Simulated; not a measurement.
# GaN (F-43m): H_i (bond centre, by N), q = −1, part 2 of 2

How does the lattice of GaN (F-43m) respond to H_i (bond centre, by N) at charge −1, and which states lie at the filling edge? The model is a cell of 54 host atoms with 1 H put in.

Plane-wave PAW DFT, r2SCAN; relaxation and single points of a defect supercell at fixed charge in a uniform background.

So far: Set-up; Geometry, r2SCAN.

### Step 3. Single point

Level of this step: plane-wave PAW DFT, r2SCAN; single point of a charged defect supercell on the structure relaxed with r2SCAN; PAW set soft_1.

This run also reports how far each state near the gap is spread, and the spin density at the nuclei.

File qm1_M2.point/input.yaml:

```yaml
crystal:
  checkpoint: "../qm1_M2.relax.run"
  host: checkpoint
total_charge: -1
basis:
  ecutwfc: 500
  xc_grid: 2
hamiltonian:
  xc: r2scan
  pseudopotentials: { kind: paw, paw: { folder: soft_1 } }
kpoints:
  mp_grid: { grid: [2, 2, 2], shift: [0.5, 0.5, 0.5] }
magnetization:
  spin_polarized: true
  initial_magnetization: 2
  spin_locking: { lock_magnetization: hard }
scf:
  occupations: { method: fixed }
  max_iter: 60
output:
  forces: true
  eigenvalues: true
  charged_corrections:
    epsilon: 6.0
    static_epsilon: 10.56
    defect_position: [0.375, 0.541667, 0.375]
  eigenstates: { localisation: true }
  populations: true
  efg: {}
checkpoint:
  read: "../qm1_M2.relax.run"
  write: "../qm1_M2.point.run"
  compress: false
  write_wavefunctions: false
  write_every: 100000
```

Started as:

```sh
$ dft run input.yaml --threads 4 --pin off --max-ram 15073MiB --backend cpu --events-out ev --progress --plain --runs-dir out
```

Numbers of over 12 decimals in the logs are rounded to 6 here.

The program printed:

```text
[...]
crystal.checkpoint: the structure is that of <dir>, a `relax` run, at its step 12: its result, under r2scan at a charge of -1 e; 55 atoms read, 0 with a starting moment; crystal.structure_sha256 for this input is
[...]
Crystal: 55 atoms, lattice volume = 614.353 Å³
Basis set: ecut = 500 eV, 15593 PW (Γ), exchange–correlation on 144×144×144 points (8 copies of the dense FFT grid, shifted against one another)
Bands: 300, of which v1, the nominal top of the filled ones, is band 244 counted from 1 (243 counted from 0)
Symmetry: 1 space group operations
[...]
k-points: 4 of 8 (time reversal used)
[...]
Stability of the state it starts from, as read at its close in the collinear treatment: not read, because the mixer in use, unlike msr1, does not test its closes by its own steps (another_mixer); its run was given moments
Starting moments: Σ|m| = 2 μB on 55 of 55 sites; this step starts from the density that it was given
[...]
SCF iter   1: F=—  HF=-112761.892126 eV  |F-HF|=—  |Δ(HF+E_count)|=         —  Δρ=3.46e-7 (↑3.36e-7 ↓3.46e-7)  dr2=2.53e-9  dr2_τ=1.23e-11  dr2_m=7.27e-12  M=2.000 μB ∫|m|=2.104 μB  β_m=1.20  ethr=1.70e-12  ⟨swp⟩=3.5  Hψ=5919  notcnv=0
[...]
SCF iter   2: F=-112761.892126 eV  HF=-112761.892126 eV  |F-HF|=2.34e-9  |Δ(HF+E_count)|=   2.44e-9  Δρ=2.67e-7 (↑2.67e-7 ↓2.66e-7)  dr2=1.48e-9  dr2_τ=6.95e-12  dr2_m=8.38e-13  M=2.000 μB ∫|m|=2.104 μB  ethr=1.00e-12  ⟨swp⟩=2.4  Hψ=4386  notcnv=0
SCF 1 converged in 2 iterations: F = -112761.892126 eV  dr2 = 1.48e-9
[...]
this state was not tested for a lower state beside it, because the mixer in use, unlike msr1, does not test its closes by its own steps (another_mixer; see scf.mixing.algorithm and scf.lower_state_search)
SCF converged after 2 iterations
Magnetization: 2.0000 μB (245.0000 up, 243.0000 down)
Absolute magnetization: 2.0977 μB (∫|ρ↑−ρ↓|, with the PAW one-centre terms)
[...]
Per-site moments (μB) at R_I (Å): [(0.00223169, 0.796509), (0.039482, 0.793835), (0.00880484, 0.799184), [... 52 left out ...]
Free energy (F): -112761.892126 eV
[...]
Internal energy: -112761.892126 eV  (E = F + TS)
E sigma→0 (E₀):  -112761.892126 eV
Fermi energy:    12.629764 (↑ 12.976805, ↓ 9.398484) eV
[...]
--- Forces (eV/Å), atoms counted from 1 ---
  atom   1  Ga    -0.00029529    -0.00082806     0.00007825
  atom   2  N      0.00038735     0.00040920     0.00158744
  [... 13 atoms left out ...]
  atom  16  N     -0.00253538     0.00343405    -0.00341393
  [... 9 atoms left out ...]
  atom  26  N     -0.00011812     0.00234591     0.00209973
  atom  27  Ga     0.00682950    -0.00254207     0.00687916
  atom  28  N      0.00190770     0.00147989    -0.00262354
  atom  29  Ga     0.00315188    -0.00609093     0.00650603
  [... 2 atoms left out ...]
  atom  32  N     -0.00849285     0.00331632    -0.00301592
  atom  33  Ga     0.00256061    -0.00109559     0.00028460
  atom  34  N     -0.00393265     0.00510125    -0.00456782
  [... 10 atoms left out ...]
  atom  45  Ga     0.00643340    -0.00605686     0.00243954
  [... 9 atoms left out ...]
  atom  55  H     -0.00135321    -0.00207896     0.00235662
  max |Σ_I F_I| component: 5.97e-3 eV/Å
--- PAW observables at the nuclei: V_zz in 10²¹ V/m², potentials from the cell's mean, atoms counted from 1 ---
  [... 30 lines on atoms farther from the defect left out ...]
  atom  16  N  V_zz =    -1.532582   η = 0.6213   by run symmetry: allowed
            electrostatic potential = -518.284683 V   contact ρ = 1413.285429 e/Å³   contact ρ_s (e/Å³): all electrons +1.753599, valence +1.808709
  [... 18 lines on atoms farther from the defect left out ...]
  atom  26  N  V_zz =    -0.306308   η = 0.2783   by run symmetry: allowed
[...]
atom  27  Ga V_zz =    -2.557261   η = 0.3423   by run symmetry: allowed
[...]
atom  28  N  V_zz =    +1.548875   η = 0.0209   by run symmetry: allowed
[...]
atom  29  Ga V_zz =    -2.576485   η = 0.3208   by run symmetry: allowed
[...]
atom  32  N  V_zz =    -1.531150   η = 0.6218   by run symmetry: allowed
[...]
atom  33  Ga V_zz =    -0.748590   η = 0.0484   by run symmetry: allowed
[...]
atom  34  N  V_zz =    -1.474766   η = 0.7015   by run symmetry: allowed
[...]
atom  45  Ga V_zz =    -2.567615   η = 0.3209   by run symmetry: allowed
[...]
atom  55  H  V_zz =    +3.065850   η = 0.0001   by run symmetry: allowed
[...]
--- Charged-cell corrections in eV (Makov–Payne, q = -1.000 e, ε = 6.000 of the electrons, 10.560 with the ions) ---
[...]
E_corr1          = +0.407697  (monopole, q²α_M/2εL)
  F Makov-Payne    = n/a  (the rows are of the electrons' constant alone; dft place-levels tells what screens the charge)
[...]
--- Band table (eV; the first three rows and the last of 8) ---
[...]
[... further k-points left out ...]
--- Löwdin populations: 55 sites ---
  site symbol       q [e]    m [muB]
     0     Ga     12.1825     0.0122
     1      N      5.8195     0.0501
  [... 13 atoms left out ...]
    15      N      5.8143     0.1144
  [... 9 atoms left out ...]
    25      N      5.8175     0.0146
    26     Ga     12.1690     0.0133
    27      N      5.7808     0.1431
    28     Ga     12.1695     0.0134
  [... 2 atoms left out ...]
    31      N      5.8143     0.1142
    32     Ga     12.5340     0.5358
    33      N      5.8143     0.1147
  [... 10 atoms left out ...]
    44     Ga     12.1695     0.0134
  [... 9 atoms left out ...]
    54      H      0.7950     0.0291
  spilling = 0.001788 (of n_electrons = 488.000000)
```

It took 1.9 min on 4 threads of Arm Neoverse V2, shared host; peak memory 4.8 GiB.

From eigenstates.tsv, first k-point; energies on the run's zero. The participation number counts the atoms that a state is spread over, of 55; bands count from 0.

| spin | band | energy (eV) | occupation | participation | largest share on | share |
| --- | --- | --- | --- | --- | --- | --- |
| down | 237 | 8.691 | 1.00 | 30.7 | N34 | 0.07 |
| down | 238 | 8.763 | 1.00 | 28.1 | N16 | 0.08 |
| down | 239 | 8.946 | 1.00 | 32.4 | N34 | 0.07 |
| down | 240 | 8.948 | 1.00 | 34.4 | N16 | 0.05 |
| down | 241 | 9.360 | 1.00 | 35.4 | N6 | 0.04 |
| down | 242 | 9.399 | 1.00 | 34.8 | N24 | 0.04 |
| down | 243 | 12.283 | 0.00 | 53.8 | N34 | 0.02 |
| down | 244 | 13.606 | 0.00 | 20.6 | Ga33 | 0.17 |
| down | 245 | 13.942 | 0.00 | 27.4 | H55 | 0.10 |
| down | 246 | 14.074 | 0.00 | 51.6 | Ga41 | 0.03 |
| down | 247 | 14.180 | 0.00 | 49.9 | Ga9 | 0.03 |
| up | 239 | 8.881 | 1.00 | 34.3 | N22 | 0.05 |
| up | 240 | 8.894 | 1.00 | 35.3 | N24 | 0.05 |
| up | 241 | 9.310 | 1.00 | 34.6 | N48 | 0.04 |
| up | 242 | 9.344 | 1.00 | 35.1 | N24 | 0.04 |
| up | 243 | 11.989 | 1.00 | 36.1 | Ga33 | 0.08 |
| up | 244 | 12.481 | 1.00 | 12.5 | Ga33 | 0.21 |
| up | 245 | 13.302 | 0.00 | 20.6 | Ga33 | 0.12 |
| up | 246 | 13.996 | 0.00 | 52.1 | Ga41 | 0.03 |
| up | 247 | 14.119 | 0.00 | 50.2 | Ga7 | 0.03 |
| up | 248 | 14.173 | 0.00 | 49.2 | Ga13 | 0.03 |
| up | 249 | 14.332 | 0.00 | 46.4 | Ga47 | 0.04 |

Under r2SCAN at the first k-point of a 2×2×2 shifted mesh, the highest filled state is spin up, spread over 12 of 55 atoms, and the lowest empty one, 0.20 eV below it, is spin down, spread over 54 of 55 atoms.

Valence electrons by atom (Löwdin), nearest atoms first, with the excess over far atoms of the same element, which can also hold differences between inequivalent host sites (the log counts sites from 0):

| atom | distance from the centre (Å) | electrons | excess |
| --- | --- | --- | --- |
| H55 | 0.30 | 0.795 | - |
| N28 | 1.34 | 5.781 | -0.038 |
| Ga33 | 1.53 | 12.534 | 0.349 |
| Ga27 | 2.53 | 12.169 | -0.016 |
| Ga45 | 2.54 | 12.169 | -0.015 |
| Ga29 | 2.54 | 12.169 | -0.015 |
| N32 | 2.55 | 5.814 | -0.004 |
| N16 | 2.55 | 5.814 | -0.004 |

The largest moments in the atoms' spheres: N16 0.10, N32 0.10, N34 0.10, Ga33 0.07, N28 0.05, N4 0.04 μB.

Contact couplings A = (2/3) μ0 ge μB gN μN ρs / (2S h), for each element's most abundant magnetic isotope:

| atom | isotope | distance from the centre (Å) | contact spin density (e/Å³) | A (MHz) |
| --- | --- | --- | --- | --- |
| Ga33 | 69Ga | 1.53 | 10.6 | 843.9 |
| Ga31 | 69Ga | 3.32 | 0.664 | 52.9 |
| Ga15 | 69Ga | 3.32 | 0.664 | 52.9 |
| Ga51 | 69Ga | 3.33 | 0.651 | 51.9 |
| Ga35 | 69Ga | 3.33 | 0.650 | 51.8 |
| Ga49 | 69Ga | 3.32 | 0.578 | 46.0 |
| Ga17 | 69Ga | 3.32 | 0.577 | 46.0 |
| N28 | 14N | 1.34 | 1.91 | 45.8 |
| Ga9 | 69Ga | 5.11 | 0.571 | 45.5 |
| Ga25 | 69Ga | 5.11 | 0.571 | 45.5 |

From the caveats of place-levels on the r2SCAN run of this state at a 2×2×2 shifted mesh, each cut to its opening words:

- charge −1 (2 μB): it parts from the run at its places by a charge that spreads by about 1.5 Å along one vector (1.3 Å or more is wide), by its potential at epsilon 6, taken for [...]
- charge −1 (2 μB): its alignment with the host at atomic sites is doubtful: the mean over the far sites moves by +0.0633 eV from their farther parts to their nearer, more than [...]
- charge −1 (2 μB): the far atoms show a dipole or second moment of the defect's charge, for which the correction takes or leaves out 0.069 eV: further moments aren't read, and [...]
- charge −1 (2 μB): its displacements don't fall off away from the defect: farther atoms stand 0.014 Å off the host's places
- charge −1 (2 μB): its moments are held at its close (magnetization.spin_locking), by a field of 0.099 eV a Bohr magneton, and its energy and levels are of the state that this [...]
- charge −1 (2 μB): flagged: stability check not made

### Step 4. Results

| Item | Value |
| --- | --- |
| charge | −1 |
| total moment | 2.00 μB, locked in the input |
| energy over the lowest state of this charge, uncorrected | 0.17 eV |
| energy gained in the first finished relaxation of this state as set up | 12.24 eV, from the start as set up |
| largest displacement from the places given at the start | 0.56 Å |
| neighbours of H55 | N 1.05, Ga 1.82, Ga 2.35, Ga 2.35, Ga 2.35, N 2.76, N 2.76, N 2.76 Å |
| highest filled state at the first k-point | spin up, spread over 12 of 55 atoms |
| lowest empty state at the first k-point | 0.20 eV below it, spin down, spread over 54 of 55 atoms |

At charge −1 the cell relaxes by 12.24 eV from its start (a figure that depends in part on that start) in its first finished relaxation; after the last one (r2SCAN) atoms stand up to 0.56 Å from the places given at the start; at the first k-point the highest filled state is spread over 12 of 55 atoms and the lowest empty one lies 0.20 eV below it. place-levels (r2SCAN) holds charge −1 at 0 μB (lowest) and 2 μB (0.12 eV over the lowest), and puts (0/−1) at 2.17 eV (with band filling) (no change of the lowest state) above the valence top, with a gap of 2.17 eV. Another run of this charge, with another spin or start, lies 0.17 eV lower under r2SCAN at a 2×2×2 shifted mesh, a margin that sampling or further relaxation can turn. The energy fell by 12.237 eV from the randomly displaced start; against the sites as typed, Ga33 ends farthest off, by 0.56 Å, once the mean shift is taken out. Under r2SCAN the spin or a carrier reads as spread out; as far as it is, those hyperfine couplings shrink as the cell grows and aren't those of a centre alone. Keep in mind: r2SCAN makes the gap too small and tends to spread out bound carriers.

[Logs are printed without paths, hosts, clocks, repeated set-up lines and the standing remarks that a program may print on its own settings, such as how far it seeks lower states.]

[Hosts, paths, dates, database ids (printed as entryN), source tags and the programs' standing remarks are cut or masked in the printed files.]

[A defect's name tells the site on which it was built; relaxed atoms can leave that site.]

[For some hosts the program warned that the k-mesh of the response run may be too coarse for force constants and the static dielectric constant; such warnings are not shown here.]
